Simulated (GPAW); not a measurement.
**A GW chain in GPAW: WSeS (2H monolayer (Janus))**

Aim: the G0W0 gap of WSeS (2H monolayer (Janus)) on PBE, step by step.

Program: GPAW 26.7.0. Level of theory: PBE and many-body steps on it, plane waves. Results are calculated unless marked as measured.

**The experiments to reproduce.**

- Gap 1.84 eV: optical gap, neutral exciton emission from PL; photoluminescence; 300 K; monolayer (non-encapsulated monolayer on SiO2/Si) (“The Defects Genome of 2D Janus Transition Metal Dichalcogenides”, 2024, arxiv:2403.06165).

### Step 1. Starting point

The cell holds 3 atoms: 1 W, 1 S and 1 Se. Its edges and angles: a = 3.705 Å, b = 3.705 Å, c = 14.600 Å, α = 90.0°, β = 90.0°, γ = 120.0°. Vacuum lies along c.

The start is a generated structure, not a measured one. Spin-orbit coupling is left out unless a step names it.

### Step 2. Relaxation

This step: GPAW 26.7.0; DFT, PBE, plane waves, PAW.

Gaps follow bond lengths, so the structure is brought to rest first.

File run.py:

```python
import json
import numpy as np
from gpaw.mpi import world
from ase import Atoms
from ase.constraints import FixSymmetry
from ase.filters import FrechetCellFilter
from ase.optimize import BFGS
from gpaw import GPAW, PW, FermiDirac

atoms = Atoms(['W', 'S', 'Se'],
    cell=[[3.7051087950, 0.0000000000, 0.0000000000],
      [-1.8525543975, 3.2087183403, 0.0000000000],
      [0.0000000000, 0.0000000000, 14.6000000000]],
    scaled_positions=[[0.3333333333, 0.6666666667, 0.5000000000],
      [0.6666666667, 0.3333333333, 0.6238899500],
      [0.6666666667, 0.3333333333, 0.3761100500]],
    pbc=(True, True, False))
atoms.set_constraint(FixSymmetry(atoms))
atoms.calc = GPAW(mode=PW(550),
    xc='PBE',
    kpts={'size': (9, 9, 1), 'gamma': True},
    occupations=FermiDirac(0.02),
    convergence={'density': 1e-5},
    txt='relax.txt')
steps = []
opt = BFGS(FrechetCellFilter(atoms, mask=[1, 1, 0, 0, 0, 1]), logfile='bfgs.log')
opt.attach(lambda: steps.append([atoms.get_potential_energy(), atoms.cell[:], atoms.positions.copy(), atoms.get_forces()]))
converged = opt.run(fmax=0.03, steps=50)
res = {'converged': bool(converged), 'steps': steps, 'cell': atoms.cell[:], 'frac': atoms.get_scaled_positions()}

if world.rank == 0:
    with open('result.json', 'w') as f:
        json.dump(res, f, default=lambda x: x.tolist())
```

Started as:

```console
$ mpirun -n 4 gpaw python run.py
```

Numbers of over 12 decimals in the logs are rounded to 6 here.

The log of the run:

```text
Step     Time          Energy          fmax
BFGS:    0       -18.603244        3.871554
BFGS:    1       -19.334136        3.551207
BFGS:    2       -21.039213        1.405914
[...]
BFGS:    8       -21.224260        0.046072
BFGS:    9       -21.224315        0.003990
```

It took 73 s on 4 MPI ranks of Arm Neoverse V1, shared host; peak memory 0.98 GiB; 4.8 min of CPU time.

Step by step:

```tsv
step	energy less that of the first step (eV)	largest force (eV/Å)
1	0.0000	3.8009
2	-0.7309	3.4103
3	-2.4360	0.4120
4	-2.5046	1.6576
5	-2.5537	0.6786
6	-2.5775	0.4167
7	-2.6136	0.4503
8	-2.6196	0.2743
9	-2.6210	0.0461
10	-2.6211	0.0040
```

The atoms that moved most (Å):

```tsv
atom	dx	dy	dz	length
S2	0.000	0.000	-0.212	0.212
Se3	0.000	0.000	0.153	0.153
W1	0.000	0.000	0.059	0.059
```

The relaxed structure:

```xyz
3
Lattice="3.2510 0.0000 0.0000 -1.6255 2.8154 0.0000 0.0000 0.0000 14.6000" Properties=species:S:1:pos:R:3
W     0.0000    1.8770    7.3586
S     1.6255    0.9385    8.8967
Se    1.6255    0.9385    5.6447
```

### Step 3. Ground state

The ground-state density comes first.

File run.py:

```python
import json
import numpy as np
from gpaw.mpi import world
from ase import Atoms
from gpaw import GPAW, PW, FermiDirac

atoms = Atoms(['W', 'S', 'Se'],
    cell=[[3.2509791041, 0.0000000000, 0.0000000000],
      [-1.6254895520, 2.8154304913, 0.0000000000],
      [0.0000000000, 0.0000000000, 14.6000000000]],
    scaled_positions=[[0.3333333333, 0.6666666667, 0.5040113064],
      [0.6666666667, 0.3333333333, 0.6093654461],
      [0.6666666667, 0.3333333333, 0.3866235299]],
    pbc=(True, True, False))
calc = GPAW(mode=PW(450),
    xc='PBE',
    kpts={'size': (12, 12, 1), 'gamma': True},
    occupations=FermiDirac(0.001),
    nbands=-7,
    convergence={'density': 1e-6, 'bands': -3},
    maxiter=100,
    txt='gs.txt')
atoms.calc = calc
res = {'energy': atoms.get_potential_energy()}
kpts = calc.get_ibz_k_points()
res['kpts'] = kpts
res['eigenvalues'] = [calc.get_eigenvalues(kpt=k) for k in range(len(kpts))]
res['n_electrons'] = calc.get_number_of_electrons()
calc.write('gs.gpw')

if world.rank == 0:
    with open('result.json', 'w') as f:
        json.dump(res, f, default=lambda x: x.tolist())
```

Started as:

```console
$ mpirun -n 4 gpaw python run.py
```

The log of the run:

```text
__  _  _
 | _ |_)|_||  |
 |__||  | ||/\| - 26.7.0

Input parameters:
  mode=PW(ecut=450.000000),
  convergence={'density': 1e-06, 'bands': -3},
  kpts=MonkhorstPack(size=(12, 12, 1), gamma=True),
  maxiter=100,
  nbands=-7,
  occupations=Occupations(name='fermi-dirac', width=0.001, fixmagmom=False),
  xc=XC(name='PBE')
  [... matrices ...]
Diagonalizing LCAO Hamiltonian
Converting LCAO to pw mode

           S

        W

           Se

Atoms  # Å, Bohr magnetons
|   | symbol |         x |        y |        z |    initial magnetic moments |
| 0 |      W | -0.000000 | 1.876954 | 7.358565 | ( 0.0000,  0.0000,  0.0000) |
| 1 |      S |  1.625490 | 0.938477 | 8.896736 | ( 0.0000,  0.0000,  0.0000) |
| 2 |     Se |  1.625490 | 0.938477 | 5.644704 | ( 0.0000,  0.0000,  0.0000) |

Unit cell  # Å
| periodic |         x |        y |         z |   lengths |     angles |
|      yes |  3.250979 | 0.000000 |  0.000000 |  3.250979 |  90.000000 |
|      yes | -1.625490 | 2.815430 |  0.000000 |  3.250979 |  90.000000 |
|       no |  0.000000 | 0.000000 | 14.600000 | 14.600000 | 120.000000 |

Number of symmetries: 6
Symmetry operations  # r_c * U_cc + t_c -> r_c
|   | kind |            matrix            |
| 0 |  σ   |  1, 1, 0,  0,-1, 0,  0, 0, 1 |
| 1 |  E   |  1, 0, 0,  0, 1, 0,  0, 0, 1 |
| 2 |  C3  |  0, 1, 0, -1,-1, 0,  0, 0, 1 |
| 3 |  σ   |  0,-1, 0, -1, 0, 0,  0, 0, 1 |
| 4 |  σ   | -1, 0, 0,  1, 1, 0,  0, 0, 1 |
| 5 |  C3  | -1,-1, 0,  1, 0, 0,  0, 0, 1 |

BZ-sampling:
  Number of BZ points: 144
  Number of IBZ points: 19

  Monkhorst-Pack size: [12, 12, 1]
  Monkhorst-Pack shift: [0.041667, 0.041667, 0.0]

K-points  # in reciprocal-cell coordinates
|     |                                coordinates |     weight |
|   0 | ( -0.00000000,  -0.00000000,   0.00000000) | 0.00694444 |
|   1 | (  0.08333333,  -0.00000000,   0.00000000) | 0.04166667 |
|   2 | (  0.16666667,  -0.08333333,   0.00000000) | 0.04166667 |
|   3 | (  0.16666667,  -0.00000000,   0.00000000) | 0.04166667 |
|   4 | (  0.25000000,  -0.08333333,   0.00000000) | 0.08333333 |
|   5 | (  0.25000000,  -0.00000000,   0.00000000) | 0.04166667 |
|   6 | (  0.33333333,  -0.16666667,   0.00000000) | 0.04166667 |
|   7 | (  0.33333333,  -0.08333333,   0.00000000) | 0.08333333 |
|   8 | (  0.33333333,  -0.00000000,   0.00000000) | 0.04166667 |
|   9 | (  0.33333333,   0.33333333,   0.00000000) | 0.01388889 |
| ... |                                            |            |
|  18 | (  0.50000000,   0.50000000,   0.00000000) | 0.02083333 |

Plane wave coefficients: 2923
Cutoff: 450.000000 eV

Spin-components: 1 (collinear spins)
Bands:           20
Projectors:      16
Spin-degeneracy: 2
Datatype:        complex128

  Storage: CPU
  Wave functions: 17_747_520 bytes (4_436_880 per core)
  Projectors: 24_846_528 bytes (6_211_632 per core)
  [... matrices ...]
Parallelization:
  kpt:    4
  domain: 1
  band:   1

Density:
  Valence electrons: 26.0
  Components: 1
  Grid points: [16 16 72]
  Charge: 0.0  # |e|

Potential:
  Grid points: [16 16 72]

species:
  W:
    name:    Tungsten
    Z:       74.0
    valence: 14
    core:    60
    charge:  0.0  # [|e|]
    compensation charges:
      type: gauss
      rc: 0.40  # [Å]
      lmax: 2
    cutoffs:
      filter: 2.36  # [Å]
      core: 3.02  # [Å]
    projectors
    | kind |    occ | energy [eV] | rcut [Å] |
    |   5s |  2.000 |     -78.830 |    1.344 |
    |   6s |  2.000 |      -5.697 |    1.344 |
    |   5p |  6.000 |     -43.233 |    1.355 |
    |   6p |  0.000 |      -1.367 |    1.355 |
    |   5d |  4.000 |      -4.494 |    1.228 |
    |    d |        |      22.717 |    1.228 |

    Using partial waves for W as LCAO basis

  S:
    name:    Sulfur
    Z:       16.0
    valence: 6
    core:    10
    charge:  0.0  # [|e|]
    compensation charges:
      type: gauss
      rc: 0.24  # [Å]
      lmax: 2
    cutoffs:
      filter: 1.77  # [Å]
      core: 1.66  # [Å]
    projectors
    | kind |    occ | energy [eV] | rcut [Å] |
    |   3s |  2.000 |     -17.254 |    0.974 |
    |   3p |  4.000 |      -7.008 |    0.979 |
    |    s |        |       9.957 |    0.974 |
    |    p |        |      20.203 |    0.979 |
    |    d |        |       0.000 |    0.900 |

    Using partial waves for S as LCAO basis

  Se:
    name:    Selenium
    Z:       34.0
    valence: 6
    core:    28
    charge:  0.0  # [|e|]
    compensation charges:
      type: gauss
      rc: 0.27  # [Å]
      lmax: 2
    cutoffs:
      filter: 1.77  # [Å]
      core: 2.67  # [Å]
    projectors
    | kind |    occ | energy [eV] | rcut [Å] |
    |   4s |  2.000 |     -17.277 |    0.847 |
    |   4p |  4.000 |      -6.512 |    1.005 |
    |    s |        |       9.935 |    0.847 |
    |    p |        |      20.699 |    1.005 |
    |    d |        |       0.000 |    0.847 |

    Using partial waves for Se as LCAO basis

Reference energy: -515732.823683  # eV

eigensolver:
  PPCG
  Converge bands: -3
  niter=2

density mixing:
  MSR1-Mixer
  Pratt-step length: 0.05
  Maximum mixing coefficient: 0.75
  Old densities: 10
  SVD Regularization: 0.005
  Good broyden scale: 1.0
  Trust region scale: 1.0
  Backstep threshold: 4.0
  History deletion threshold: 6.0
  Fourier metric: weight=20.0, sigma=0.015

occupation numbers:
  Fermi-Dirac:
    width: 0.0010  # eV

poisson solver:
  ecut: 3600.000000  # eV

xc functional:
  name: PBE with 2 nearest neighbor stencil

Initialization done in: 1.074 s

convergence criteria:
- Maximum integral of absolute [dens]ity change: 1e-06 electrons / valence electron
- Maximum [total energy] change in last 3 cyles: 0.0005 eV / valence electron
- Maximum integral of absolute [eigenst]ate change: 4e-08 eV^2 / valence electron
maximum number of iterations: 100

SCF iterations
|iter     |     time |      energy | eigst |  dens |
|iter:   1|  |  -21.502787 | +0.49 |       |
|iter:   2|  |  -21.454257 | -1.07 | -1.19 |
|iter:   3|  |  -21.351674 | -1.15 | -1.23 |
|iter:   4|  |  -21.259191 | -0.93 | -1.55 |
|iter:   5|  |  -21.225801 | -1.55 | -1.75 |
|iter:   6|  |  -21.214543 | -2.11 | -1.94 |
|iter:   7|  |  -21.211892 | -2.96 | -2.20 |
|iter:   8|  |  -21.211916c| -4.43 | -3.06 |
|iter:   9|  |  -21.211919c| -5.32 | -3.59 |
|iter:  10|  |  -21.211919c| -5.95 | -4.28 |
|iter:  11|  |  -21.211919c| -6.47 | -4.97 |
|iter:  12|  |  -21.211919c| -6.94 | -5.45 |
|iter:  13|  |  -21.211919c| -7.34 | -6.04c|
|iter:  14|  |  -21.211919c| -7.61c| -6.58c|

Converged in 14 steps
SCF loop duration: 5.647 s (0.403 s/step)
Energy contributions relative to reference atoms: (reference = -515732.823683)
  [... matrices ...]
Energy contributions:
  Kinetic:          16.094912
  Coulomb:         -18.021655
  Zero:             -0.010168
  External:          0.000000
  Xc:              -19.275008
  Entropy:          -0.000000
  Spinorbit:         0.000000
  ----------------------------
  Free energy:     -21.211919
  Extrapolated:    -21.211919

dipole moment: (0.659083, -0.380504, -0.058220)  # |e|*Ang

Fermi level: 1.205
Eigenvalues  # (at kpt = [-0.000, -0.000, 0.000])
| band index |      eig [eV] | occ [0-2] |
|          0 |       -73.402 |     2.000 |
|        ... |               |           |
|          5 |       -12.822 |     2.000 |
|          6 |        -5.745 |     2.000 |
|          7 |        -2.252 |     2.000 |
|          8 |        -2.252 |     2.000 |
|          9 |        -1.780 |     2.000 |
|         10 |        -0.836 |     2.000 |
|         11 |        -0.836 |     2.000 |
|         12 |         0.352 |     2.000 |
|         13 |         3.323 |     0.000 |
|         14 |         3.323 |     0.000 |
|         15 |         3.565 |     0.000 |
|         16 |         3.565 |     0.000 |
|         17 |         4.889 |     0.000 |
|         18 |         5.812 |     0.000 |
|         19 |         5.896 |     0.000 |

Gap: 1.700 eV
Transition (v -> c):
  (s=0, k=9, n=12, [0.33, 0.33, 0.00]) -> (s=0, k=9, n=13, [0.33, 0.33, 0.00])
No difference between direct/indirect transitions
vacuum-level: 5.844  # V
# Writing to gs.gpw (mode='')
  [... matrices ...]
```

The job ended after 8.5 s (4 MPI ranks; peak memory 0.71 GiB).

Numbers from this step:

```yaml
total_energy: -21.21 eV
gap: 1.700 eV
k_of_the_valence_top: 0.3333, 0.3333, 0
k_of_the_conduction_bottom: 0.3333, 0.3333, 0
least_direct_gap: 1.700 eV
```

The gap is direct, at (0.333, 0.333, 0.000).

### Step 4. Empty states on the mesh, 9×9×1 mesh, 151 bands

The sums over transitions need many empty states on a uniform mesh; this step solves for them.

File run.py:

```python
import json
import numpy as np
from gpaw.mpi import world
from gpaw import GPAW

calc = GPAW('gs.gpw').fixed_density(kpts={'size': (9, 9, 1), 'gamma': True},
    nbands=176,
    convergence={'bands': 151},
    txt='nscf.txt')
calc.write('full.gpw', mode='all')
res = {}
kpts = calc.get_ibz_k_points()
res['kpts'] = kpts
res['eigenvalues'] = [calc.get_eigenvalues(kpt=k) for k in range(len(kpts))]
res['n_electrons'] = calc.get_number_of_electrons()

if world.rank == 0:
    with open('result.json', 'w') as f:
        json.dump(res, f, default=lambda x: x.tolist())
```

Started as:

```console
$ mpirun -n 4 gpaw python run.py
```

The log of the run:

```text
Diagonalizing LCAO Hamiltonian
Converting LCAO to pw mode
convergence criteria:
- Maximum integral of absolute [eigenst]ate change: 4e-08 eV^2 / valence electron
maximum number of iterations: 100

SCF iterations
|iter     |     time |      energy | eigst |  dens |
|iter:   1|  |             | +4.17 |       |
|iter:   2|  |             | +2.97 |       |
|iter:   3|  |             | +1.84 |       |
[...]
|iter:  13|  |             | -6.54 |       |
|iter:  14|  |             | -7.13 |       |
|iter:  15|  |             | -7.72c|       |
SCF steps: 15
  __  _  _
 | _ |_)|_||  |
 |__||  | ||/\| - 26.7.0

Input parameters:
  mode=PW(ecut=450.000000),
  convergence={'bands': 151},
  gpts=array([16, 16, 72]),
  kpts=MonkhorstPack(size=(9, 9, 1), gamma=True),
  maxiter=100,
  nbands=176,
  occupations=Occupations(name='fermi-dirac', width=0.001, fixmagmom=False),
  parallel={},
  xc=XC(name='PBE')
# Writing to full.gpw (mode='all')
  [... matrices ...]

timing:  # [seconds]
  Total: 0.049  # ━━━━━━━━━━━━━━━━━━━━━━━━━━━━━━━━━━━━━━━━━━━━━━━━━━━━━━━━━━━
```

The job ended after 46 s (4 MPI ranks; peak memory 0.92 GiB).

Numbers from this step:

| Property | Result |
| --- | --- |
| gap | 1.700 eV |
| k of the valence top | 0.3333, 0.3333, 0 |
| k of the conduction bottom | 0.3333, 0.3333, 0 |
| least direct gap | 1.700 eV |
| k points computed | 12 |
| lowest point of the top converged band, above the valence top | 55.7500 eV |

On this mesh the gap is 1.700 eV.

[end of part 1 of 2]

[Paths, hosts, dates, memory and timing lines, banners, echoed tables and standing remarks are left out of the program output.]

[Logs are printed without paths, hosts, clocks, repeated set-up lines and the standing remarks that a program may print on its own settings, such as how far it seeks lower states.]

[Runs of the session that timed out or met a known fault of the program may be left out.]

[Hosts, paths, dates, database ids (printed as entryN), source tags and the programs' standing remarks are cut or masked in the printed files.]
